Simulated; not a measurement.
# The vacancy V_F (site 1) in YF3 (Pnma) at charge −1, part 2 of 2

Wanted: the geometry of V_F (site 1) at charge −1 in YF3 (Pnma), and the states that it brings. We take a cell of 64 host atoms with 1 F taken out.

Plane-wave PAW DFT, PBEsol; relaxation and single points of a defect supercell at fixed charge in a uniform background.

So far: The structure; Relaxation, PBEsol.

## 3. Single point

Level of this step: plane-wave PAW DFT, PBEsol; single point of a charged defect supercell on the structure relaxed with PBEsol.

The relaxed structure is kept and the sampling changed to a 2×2×2 shifted mesh. This run also reports how far each state near the gap is spread.

The sampling is now a 2×2×2 shifted mesh.

File qm1.point/input.yaml:

```yaml
crystal:
  checkpoint: "../qm1.relax.run"
  host: checkpoint
total_charge: -1
basis:
  ecutwfc: 420
  xc_grid: 2
hamiltonian:
  xc: pbesol
kpoints:
  mp_grid: { grid: [2, 2, 2], shift: [0.5, 0.5, 0.5] }
scf:
  occupations: { method: fermi_dirac, width: 0.01 }
  max_iter: 80
output:
  forces: true
  eigenvalues: true
  charged_corrections:
    epsilon: [2.82, 2.74, 2.68]
    static_epsilon: [10.04, 9.91, 15.72]
    defect_position: [0.363448, 0.386552, 0.544726]
  eigenstates: { localisation: true }
  populations: true
  band_densities: [{ bands: [v1, v1] }, { bands: [c1, c1] }]
  write_density: true
  write_potential: true
  volumetric_format: npy
checkpoint:
  read: "../qm1.relax.run"
  write: "../qm1.point.run"
  compress: false
  write_wavefunctions: false
  write_every: 100000
```

The run is started by

```sh
> dft run input.yaml --threads 4 --pin off --max-ram 7536MiB --backend cpu --events-out ev --progress --plain --runs-dir out
```

Numbers of over 12 decimals in the logs are rounded to 6 here.

The program printed:

```text
[...]
crystal.checkpoint: the structure is that of <dir>, a `relax` run, at its step 7: its result, under pbesol at a charge of -1 e; 63 atoms read, 0 with a starting moment; crystal.structure_sha256 for this input is
[...]
Crystal: 63 atoms, lattice volume = 756.720 Å³
Basis set: ecut = 420 eV, 14795 PW (Γ), exchange–correlation on 128×128×120 points (8 copies of the dense FFT grid, shifted against one another)
Bands: 316, of which v1, the nominal top of the filled ones, is band 253 counted from 1 (252 counted from 0)
Symmetry: 1 space group operations
[...]
k-points: 4 of 8 (time reversal used)
[...]
Stability of the state it starts from, as read at its close in the unpolarized treatment: not read negative (Ritz values of 1 − χ₀K, real part plus size of imaginary part, from 1.1 to 1.6, by its mixing steps under no symmetry)
[...]
iter 1 solved again at ethr=3.73e-8 eV; its pass at ethr=3.10e-3 eV (dr2=1.89e-4 eV) is discarded
[...]
SCF iter   4: F=-98458.156126 eV  HF=-98458.156126 eV  |F-HF|=1.14e-9  |Δ(HF+E_count)|=   1.74e-7  Δρ=2.79e-6  dr2=5.07e-8  ethr=1.98e-11  ⟨swp⟩=6.2  Hψ=7644  notcnv=0
SCF 1 converged in 4 iterations: F = -98458.156126 eV  dr2 = 5.07e-8
[...]
SCF converged after 4 iterations
Free energy (F): -98458.156126 eV
[...]
Internal energy: -98458.156126 eV  (E = F + TS)
E sigma→0 (E₀):  -98458.156126 eV
Fermi energy:    12.388855 eV
[...]
--- Forces (eV/Å), atoms counted from 1 ---
  atom   1  Y      0.00064741    -0.00090559    -0.00408215
  atom   2  Y     -0.00153235     0.00012046    -0.00196772
  [... 2 atoms left out ...]
  atom   5  Y     -0.00704113    -0.00084450     0.01273923
  [... 5 atoms left out ...]
  atom  11  F     -0.00066048    -0.00128006     0.00257781
  [... 3 atoms left out ...]
  atom  15  F      0.00087044     0.00019829    -0.00101656
  [... 12 atoms left out ...]
  atom  28  F     -0.00129107     0.00201702     0.00290348
  [... 2 atoms left out ...]
  atom  31  F      0.00079874     0.00290522     0.00281793
  [... 5 atoms left out ...]
  atom  37  Y     -0.00033823     0.00447147    -0.01000833
  [... 3 atoms left out ...]
  atom  41  F     -0.00005507    -0.00105183     0.00199573
  [... 15 atoms left out ...]
  atom  57  F     -0.00202082    -0.00167551    -0.00044451
  [... 4 atoms left out ...]
  atom  62  F      0.00511865     0.00743663     0.00215726
  [... 1 atom left out ...]
  max |Σ_I F_I| component: 2.72e-5 eV/Å
[...]
F Makov-Payne    = n/a  (the rows are of the electrons' constant alone; dft place-levels tells what screens the charge)
[...]
--- Band table (eV) ---
[...]
[... further k-points left out ...]
--- Löwdin populations: 63 sites ---
  site symbol       q [e]
     0      Y      9.9210
     1      Y      9.6566
  [... 2 atoms left out ...]
     4      Y      9.9368
  [... 5 atoms left out ...]
    10      F      7.4152
  [... 3 atoms left out ...]
    14      F      7.4112
  [... 12 atoms left out ...]
    27      F      7.4152
  [... 2 atoms left out ...]
    30      F      7.4112
  [... 5 atoms left out ...]
    36      Y      9.9048
  [... 3 atoms left out ...]
    40      F      7.4126
  [... 15 atoms left out ...]
    56      F      7.4126
  [... 4 atoms left out ...]
    61      F      7.4171
  [... 1 atom left out ...]
  spilling = 0.002845 (of n_electrons = 506.000000)
--- Band densities, each state counted as filled ---
  window                                       electrons  max residual (eV)  cut levels
  bands: [v1, v1]                               2.000000             3.5e-9           0
  bands: [c1, c1]                               2.000000             1.1e-4           0
```

The job ended after 53 s (4 threads of Arm Neoverse V2, shared host; peak memory 4.2 GiB; 3.5 min of CPU time).

In the SCF lines HF is the Harris–Foulkes energy and dr2 the Hartree energy of the density residual, in eV; the loop may stop once dr2 is under the threshold and the program's other checks hold. Hψ counts applications of the Hamiltonian.

Under PBEsol at a 2×2×2 shifted mesh the largest force component on this structure is 0.02 eV/Å.

From eigenstates.tsv, first k-point; energies on the run's zero. The participation number counts the atoms that a state is spread over, of 63; bands count from 0.

| spin | band | energy (eV) | occupation | participation | largest share on | share |
| --- | --- | --- | --- | --- | --- | --- |
| both | 247 | 5.312 | 2.00 | 26.6 | F18 | 0.08 |
| both | 248 | 5.330 | 2.00 | 26.5 | F20 | 0.11 |
| both | 249 | 5.348 | 2.00 | 25.4 | F23 | 0.09 |
| both | 250 | 5.378 | 2.00 | 14.0 | F24 | 0.20 |
| both | 251 | 5.453 | 2.00 | 3.8 | F19 | 0.49 |
| both | 252 | 11.634 | 2.00 | 7.3 | Y37 | 0.22 |
| both | 253 | 13.151 | 0.00 | 7.2 | Y37 | 0.28 |
| both | 254 | 13.406 | 0.00 | 25.3 | Y7 | 0.08 |
| both | 255 | 13.417 | 0.00 | 24.2 | Y37 | 0.10 |
| both | 256 | 13.464 | 0.00 | 28.0 | Y38 | 0.09 |
| both | 257 | 13.479 | 0.00 | 23.5 | Y6 | 0.11 |

Under PBEsol at the first k-point of a 2×2×2 shifted mesh, the highest filled state is spread over 7 of 63 atoms, and the lowest empty one, 1.52 eV above it, is spread over 7 of 63 atoms.

Valence electrons by atom (Löwdin), nearest atoms first, with the excess over far atoms of the same element, which can also hold differences between inequivalent host sites (the log counts sites from 0):

| atom | distance from the centre (Å) | electrons | excess |
| --- | --- | --- | --- |
| Y37 | 2.10 | 9.905 | 0.257 |
| Y1 | 2.17 | 9.921 | 0.273 |
| Y5 | 2.41 | 9.937 | 0.289 |
| F31 | 2.61 | 7.411 | -0.023 |
| F15 | 2.61 | 7.411 | -0.023 |
| F41 | 2.80 | 7.413 | -0.021 |
| F57 | 2.80 | 7.413 | -0.021 |
| F11 | 2.81 | 7.415 | -0.019 |

Smooth density of the highest filled band in the ab plane at fractional z = 0.545, through the centre, with atoms of Y and F within 0.45 Å of it.

Ten steps, logarithmic in the rise over the least value, from '0' (0.00 Å⁻³) to '9' (0.15 Å⁻³), each cell a mean:
```
00000000000000000000000000
00000000000000000000000000
00000000000000000000000000
00000000000000000000000000
00000000110000000000000000
00000001231000000000000000
00000000242000000000000000
01110011134100000000000000
01220342011000000000000000
00113652233322100000000000
00146635666543200000000000
00245378887764310000000000
00122589998875310001000001
32102689999876420001000012
43313689999987520000000012
02313578999987520000000000
00013567889886410000000000
00012456777765310000000000
00001234556554210000000000
00000112233222100000000000
00000000000000000000000000
00000000000000000000000000
00000000000000000000000000
00000000110000000000000000
```
Columns run along a (9.3 Å), rows up along b (9.3 Å). Atoms in or near the plane, at fractional coordinates: Y at (0.31, 0.94), Y at (0.81, 0.44), F at (0.36, 0.70), F at (0.87, 0.20), F at (0.86, 0.89), F at (0.05, 0.39), F at (0.55, 0.88).

Smooth density of the lowest empty band in the ab plane at fractional z = 0.545, through the centre, with atoms of Y and F within 0.45 Å of it.

Values in Å⁻³, 13 rows by 16 columns, each cell a mean:
```
0.00 0.00 0.00 0.00 0.00 0.00 0.00 0.00 0.00 0.00 0.00 0.00 0.00 0.00 0.00 0.00
0.00 0.00 0.00 0.00 0.00 0.00 0.00 0.00 0.00 0.00 0.00 0.00 0.00 0.00 0.00 0.00
0.00 0.00 0.00 0.00 0.00 0.00 0.00 0.00 0.00 0.00 0.00 0.00 0.00 0.00 0.00 0.00
0.00 0.00 0.01 0.00 0.00 0.00 0.00 0.00 0.00 0.00 0.00 0.00 0.00 0.00 0.00 0.00
0.00 0.02 0.04 0.02 0.00 0.00 0.00 0.00 0.00 0.00 0.00 0.00 0.00 0.00 0.00 0.00
0.00 0.02 0.04 0.06 0.06 0.01 0.00 0.00 0.00 0.00 0.00 0.00 0.00 0.00 0.00 0.00
0.00 0.00 0.01 0.11 0.09 0.02 0.00 0.00 0.00 0.00 0.00 0.00 0.00 0.00 0.00 0.00
0.00 0.00 0.00 0.02 0.02 0.01 0.00 0.00 0.00 0.00 0.00 0.00 0.00 0.00 0.00 0.00
0.00 0.00 0.00 0.00 0.00 0.00 0.01 0.02 0.02 0.00 0.00 0.00 0.00 0.00 0.00 0.00
0.00 0.00 0.00 0.00 0.00 0.00 0.01 0.03 0.02 0.01 0.00 0.00 0.00 0.00 0.00 0.00
0.00 0.00 0.00 0.00 0.00 0.00 0.00 0.01 0.01 0.00 0.00 0.00 0.00 0.00 0.00 0.00
0.00 0.00 0.00 0.00 0.00 0.00 0.00 0.00 0.00 0.00 0.00 0.00 0.00 0.00 0.00 0.00
0.00 0.00 0.00 0.00 0.00 0.00 0.00 0.00 0.00 0.00 0.00 0.00 0.00 0.00 0.00 0.00
```
Columns run along a (9.3 Å), rows up along b (9.3 Å). Atoms in or near the plane, at fractional coordinates: Y at (0.31, 0.94), Y at (0.81, 0.44), F at (0.36, 0.70), F at (0.87, 0.20), F at (0.86, 0.89), F at (0.05, 0.39), F at (0.55, 0.88).

Electrostatic potential energy in the ab plane at fractional z = 0.545, through the centre, with atoms of Y and F within 0.45 Å of it. With pseudopotentials it is smooth inside the atoms' cores, unlike the true potential.

Values in eV, 13 rows by 16 columns, each cell a mean:
```
 14  14  10 -11 -37 -38 -19   6  -4  -4   5   3   6  -7  -3  13
 14  13  11   0 -24 -29  -9   5 -26 -27   8  12   8 -28 -29   9
 13  13  12  10   7   2   5  11   6   5  12  14  14   8   6  13
 13  12  11  10   8 -26 -24   8  10  10  12  13  14  14  14  13
 12   8  -1  -4   4  -6  -7  11  11  10  10  12  12  13  13  13
 11   4 -22 -34 -12   8  13  14  13  12  10   8   1   1   8  11
  9   6  -8 -18  -3  11  14  15  14  13  10  -6 -32 -34 -11   8
-26 -20   8   8  12  15  15  15  15  14  10  -7 -36 -38 -19   4
-12 -11  12  14  15  15  15  14  14  13  12   7  -4  -9   2   9
 11  11  12  14  15  15  14  13  13  13  12  11  10  -8  -6  11
 10  10  11  13  14  14  14  13  12  10   7   6   7 -25 -28   8
 12  11  10  10  10  10  11  12  11   5 -13 -19  -1   6   8  13
 13  13  10   2 -16 -16   1  10  11   4 -16 -25  -5   9  13  14
```
Columns run along a (9.3 Å; values clipped at the 3rd and 97th percentile), rows up along b (9.3 Å). Atoms in or near the plane, at fractional coordinates: Y at (0.31, 0.94), Y at (0.81, 0.44), F at (0.36, 0.70), F at (0.87, 0.20), F at (0.86, 0.89), F at (0.05, 0.39), F at (0.55, 0.88).

## 4. A twin run

The first relaxation is repeated from another random start, with a change in its input.

File qm1.try0/input.yaml:

```yaml
crystal:
  lattice:
    - [6.33103595, 6.83936158, 0.0]
    - [-6.33103595, 6.83936158, 0.0]
    - [0.0, 0.0, 8.73806167]
  atoms:
    - { symbol: "Y", position: [0.19045052, 0.55954948, 0.46932742] }
    - { symbol: "Y", position: [0.69045052, 0.05954948, 0.46932742] }
    - { symbol: "Y", position: [0.05954948, 0.19045052, 0.21932742] }
    - { symbol: "Y", position: [0.55954948, 0.69045052, 0.21932742] }
    - { symbol: "Y", position: [0.44045052, 0.30954948, 0.28067258] }
    - { symbol: "Y", position: [0.94045052, 0.80954948, 0.28067258] }
    - { symbol: "Y", position: [0.30954948, 0.94045052, 0.03067258] }
    - { symbol: "Y", position: [0.80954948, 0.44045052, 0.03067258] }
    - { symbol: F, position: [0.30095837, 0.13589913, 0.1890046] }
    - { symbol: F, position: [0.80095837, 0.63589913, 0.1890046] }
    - { symbol: F, position: [0.44904163, 0.11410087, 0.4390046] }
    - { symbol: F, position: [0.94904163, 0.61410087, 0.4390046] }
    - { symbol: F, position: [0.36410087, 0.69904163, 0.0609954] }
    - { symbol: F, position: [0.86410087, 0.19904163, 0.0609954] }
    - { symbol: F, position: [0.38589913, 0.55095837, 0.3109954] }
    - { symbol: F, position: [0.88589913, 0.05095837, 0.3109954] }
    - { symbol: F, position: [0.38655222, 0.86344778, 0.29472565] }
    - { symbol: F, position: [0.88655222, 0.36344778, 0.29472565] }
    - { symbol: F, position: [0.36344778, 0.38655222, 0.04472565] }
    - { symbol: F, position: [0.86344778, 0.88655222, 0.04472565] }
    - { symbol: F, position: [0.13655222, 0.11344778, 0.45527435] }
    - { symbol: F, position: [0.63655222, 0.61344778, 0.45527435] }
    - { symbol: F, position: [0.11344778, 0.63655222, 0.20527435] }
    - { symbol: F, position: [0.61344778, 0.13655222, 0.20527435] }
    - { symbol: F, position: [0.11410087, 0.94904163, 0.1890046] }
    - { symbol: F, position: [0.61410087, 0.44904163, 0.1890046] }
    - { symbol: F, position: [0.13589913, 0.80095837, 0.4390046] }
    - { symbol: F, position: [0.63589913, 0.30095837, 0.4390046] }
    - { symbol: F, position: [0.05095837, 0.38589913, 0.0609954] }
    - { symbol: F, position: [0.55095837, 0.88589913, 0.0609954] }
    - { symbol: F, position: [0.19904163, 0.36410087, 0.3109954] }
    - { symbol: F, position: [0.69904163, 0.86410087, 0.3109954] }
    - { symbol: "Y", position: [0.19045052, 0.55954948, 0.96932742] }
    - { symbol: "Y", position: [0.69045052, 0.05954948, 0.96932742] }
    - { symbol: "Y", position: [0.05954948, 0.19045052, 0.71932742] }
    - { symbol: "Y", position: [0.55954948, 0.69045052, 0.71932742] }
    - { symbol: "Y", position: [0.44045052, 0.30954948, 0.78067258] }
    - { symbol: "Y", position: [0.94045052, 0.80954948, 0.78067258] }
    - { symbol: "Y", position: [0.30954948, 0.94045052, 0.53067258] }
    - { symbol: "Y", position: [0.80954948, 0.44045052, 0.53067258] }
    - { symbol: F, position: [0.30095837, 0.13589913, 0.6890046] }
    - { symbol: F, position: [0.80095837, 0.63589913, 0.6890046] }
    - { symbol: F, position: [0.44904163, 0.11410087, 0.9390046] }
    - { symbol: F, position: [0.94904163, 0.61410087, 0.9390046] }
    - { symbol: F, position: [0.36410087, 0.69904163, 0.5609954] }
    - { symbol: F, position: [0.86410087, 0.19904163, 0.5609954] }
    - { symbol: F, position: [0.38589913, 0.55095837, 0.8109954] }
    - { symbol: F, position: [0.88589913, 0.05095837, 0.8109954] }
    - { symbol: F, position: [0.38655222, 0.86344778, 0.79472565] }
    - { symbol: F, position: [0.88655222, 0.36344778, 0.79472565] }
    - { symbol: F, position: [0.86344778, 0.88655222, 0.54472565] }
    - { symbol: F, position: [0.13655222, 0.11344778, 0.95527435] }
    - { symbol: F, position: [0.63655222, 0.61344778, 0.95527435] }
    - { symbol: F, position: [0.11344778, 0.63655222, 0.70527435] }
    - { symbol: F, position: [0.61344778, 0.13655222, 0.70527435] }
    - { symbol: F, position: [0.11410087, 0.94904163, 0.6890046] }
    - { symbol: F, position: [0.61410087, 0.44904163, 0.6890046] }
    - { symbol: F, position: [0.13589913, 0.80095837, 0.9390046] }
    - { symbol: F, position: [0.63589913, 0.30095837, 0.9390046] }
    - { symbol: F, position: [0.05095837, 0.38589913, 0.5609954] }
    - { symbol: F, position: [0.55095837, 0.88589913, 0.5609954] }
    - { symbol: F, position: [0.19904163, 0.36410087, 0.8109954] }
    - { symbol: F, position: [0.69904163, 0.86410087, 0.8109954] }
  host:
    repeats: [1, 1, 2]
    atoms:
      - { symbol: "Y", position: [0.19045052, 0.55954948, 0.93865484] }
      - { symbol: "Y", position: [0.69045052, 0.05954948, 0.93865484] }
      # ... 30 more atoms of the perfect host
total_charge: -1
basis:
  ecutwfc: 420
  xc_grid: 2
hamiltonian:
  xc: pbesol
kpoints:
  mp_grid: { grid: [1, 1, 1], shift: [0.25, 0.25, 0.25] }
scf:
  occupations: { method: fixed }
  max_iter: 80
output:
  forces: true
  charged_corrections:
    epsilon: [2.82, 2.74, 2.68]
    static_epsilon: [10.04, 9.91, 15.72]
    defect_position: [0.363448, 0.386552, 0.544726]
relax:
  f_tol: 0.02
  max_steps: 40
  random_displacement: { amplitude: 0.05, seed: 1747 }
  constraints:
    - { sites: [1, 2, 3, 5, 6, 7, 8, 9, 11, 12, 13, 15, 16, 17, 18, 19, 20, 21, 22, 23, 24, 25, 26, 28, 29, 31, 32, 33, 34, 35, 37, 38, 39, 41, 42, 43, 44, 45, 46, 47, 48, 49, 50, 51, 52, 53, 54, 55, 57, 58, 59, 60, 61, 62], fix: xyz }
```

The program printed:

```text
[...]
Crystal: 63 atoms, lattice volume = 756.720 Å³
Basis set: ecut = 420 eV, 14795 PW (Γ), exchange–correlation on 128×128×120 points (8 copies of the dense FFT grid, shifted against one another)
Bands: 316, of which v1, the nominal top of the filled ones, is band 253 counted from 1 (252 counted from 0)
Symmetry: 1 space group operations
k-points: 1
[...]
SCF iter   1: F=—  HF=-98460.334152 eV  |F-HF|=—  |Δ(HF+E_count)|=         —  Δρ=2.78e-2  dr2=7.92e0  ethr=1.77e-3  ⟨swp⟩=4.0  Hψ=874  notcnv=0  defer=60
[...]
SCF iter   8: F=-98457.772589 eV  HF=-98457.772590 eV  |F-HF|=1.19e-6  |Δ(HF+E_count)|=   1.01e-6  Δρ=1.62e-5  dr2=2.74e-6  ethr=1.98e-9  ⟨swp⟩=6.0  Hψ=928  notcnv=0
SCF 1 converged in 8 iterations: F = -98457.772589 eV  dr2 = 2.74e-6
[...]
relax step   1: F+E_penalty+E_count = -98457.77258900 eV  Δ(F+E_penalty+E_count) = +0.000e0 eV  max|allowed force component| = 9.850e-1 eV/Å  Δτ_max = 0.0000 Å  (8 SCF iters, dr2 threshold 1.00e-5 eV, accepted)
[...]
relax step   2: F+E_penalty+E_count = -98457.98411616 eV  Δ(F+E_penalty+E_count) = -2.115e-1 eV  max|allowed force component| = 2.728e-1 eV/Å  Δτ_max = 0.1256 Å  (6 SCF iters, dr2 threshold 6.06e-5 eV, accepted)
[...]
relax step   5: F+E_penalty+E_count = -98458.01707709 eV  Δ(F+E_penalty+E_count) = -7.423e-8 eV  max|allowed force component| = 1.523e-2 eV/Å  Δτ_max = 0.0000 Å  (3 SCF iters, accepted)
NSCF: frozen V_eff on 1 k-points
[...]
SCF converged after 3 iterations
Free energy (F): -98458.017077 eV
[...]
atom  15  F     -0.00318043    -0.00821605     0.00408459
  [... 12 atoms left out ...]
  atom  28  F      0.00224927    -0.01030120     0.01040022
  [... 2 atoms left out ...]
  atom  31  F     -0.00042550     0.00923582    -0.00185961
  [... 5 atoms left out ...]
  atom  37  Y     -0.00580781     0.00184477     0.00595674
  [... 3 atoms left out ...]
  atom  41  F      0.00124891    -0.00272278    -0.00588848
  [... 5 atoms left out ...]
  atom  47  F     -0.08813327     0.21814947     0.08963362
[...]
atom  57  F      0.00188584    -0.00352577    -0.00387736
[...]
max |Σ_I F_I| component: 6.10e-5 eV/Å
[...]
E_corr1          = +0.037427  (monopole, in the medium of both constants, with the held ions' static answer)
[...]
--- Band table (eV) ---
[...]
--- Relaxed structure (5 steps of the walk, 5 accepted, 0 SCFs on fresh bases) ---
  F+E_penalty+E_count = -98458.01707709 eV   max|allowed force component| = 1.523e-2 eV/Å
  atoms:
    - { symbol: Y, position: [0.198474, 0.551573, 0.472446] }
    - { symbol: Y, position: [0.69045052, 0.059549, 0.469327] }
[...]
- { symbol: Y, position: [0.438061, 0.311898, 0.287547] }
[...]
- { symbol: F, position: [0.451249, 0.107679, 0.437692] }
[...]
- { symbol: F, position: [0.384807, 0.556211, 0.306471] }
[...]
- { symbol: F, position: [0.642370, 0.298749, 0.437580] }
[...]
- { symbol: F, position: [0.193708, 0.365168, 0.306513] }
[...]
- { symbol: Y, position: [0.437545, 0.312414, 0.768084] }
    [... 3 atoms left out ...]
    - { symbol: F, position: [0.299517, 0.131013, 0.691390] }
    [... 5 atoms left out ...]
    - { symbol: F, position: [0.38589913, 0.55095837, 0.810995] }
    [... 9 atoms left out ...]
    - { symbol: F, position: [0.619101, 0.450517, 0.691423] }
    [... 6 atoms left out ...]
[key lines of the parts left out:]
Fermi energy:    11.919684 eV
```

Wall time 41 s (4 threads); peak memory 1.5 GiB.

The run converged with other settings, drawn as a test and not checked for convergence; the results below rest on the first set.

What was changed: neighbours alone relax (within 2.8 A).

Its energy stands 0.139 eV above that of the sound run.

From the caveats of place-levels on the PBEsol run of this state at a 2×2×2 shifted mesh, each cut to its opening words:

- charge −1: its displacements don't fall off away from the defect: farther atoms stand 0.026 Å off the host's places

## 5. What came out

```
charge                                                                 : −1
total moment                                                           : none, the run has no spin polarisation
energy gained in the first finished relaxation of this state as set up : 1.27 eV, from the randomly displaced start
largest displacement from the ideal sites                              : 0.18 Å
atoms nearest to the centre                                            : Y 2.10, Y 2.17, Y 2.41, F 2.61, F 2.61, F 2.80, F 2.80, F 2.81, F 2.82, F 2.82, F 2.82 Å
correction by place-levels, image charge and alignment (PBEsol)        : 0.24 eV
highest filled state at the first k-point                              : spread over 7 of 63 atoms
lowest empty state at the first k-point                                : 1.52 eV above it, spread over 7 of 63 atoms
```

**Reading.** At charge −1 the cell relaxes by 1.27 eV from its start (a figure that depends in part on that start) in its first finished relaxation; after the last one (PBEsol) atoms stand up to 0.18 Å from the ideal sites; at the first k-point the highest filled state is spread over 7 of 63 atoms and the lowest empty one lies 1.52 eV above it. place-levels (PBEsol) holds charge −1 at 0 μB, and puts (0/−1) at 6.59 eV above the valence top, with a gap of 7.89 eV. The energy fell by 1.272 eV from the randomly displaced start; against the sites as typed, Y37 ends farthest off, by 0.18 Å, once the mean shift is taken out. Against a neutral run at the same places, place-levels reads the difference in charge as narrow (1.25 Å where it is widest against the cell, wide from 1.51 Å); the carrier so read can be that of either run. Limits: the images are only 8.7 Å apart; PBEsol makes the gap too small and tends to spread out bound carriers.

[Logs are printed without paths, hosts, clocks, repeated set-up lines and the standing remarks that a program may print on its own settings, such as how far it seeks lower states.]

[Hosts, paths, dates, database ids (printed as entryN), source tags and the programs' standing remarks are cut or masked in the printed files.]

[A defect's name tells the site on which it was built; relaxed atoms can leave that site.]

[For some hosts the program warned that the k-mesh of the response run may be too coarse for force constants and the static dielectric constant; such warnings are not shown here.]
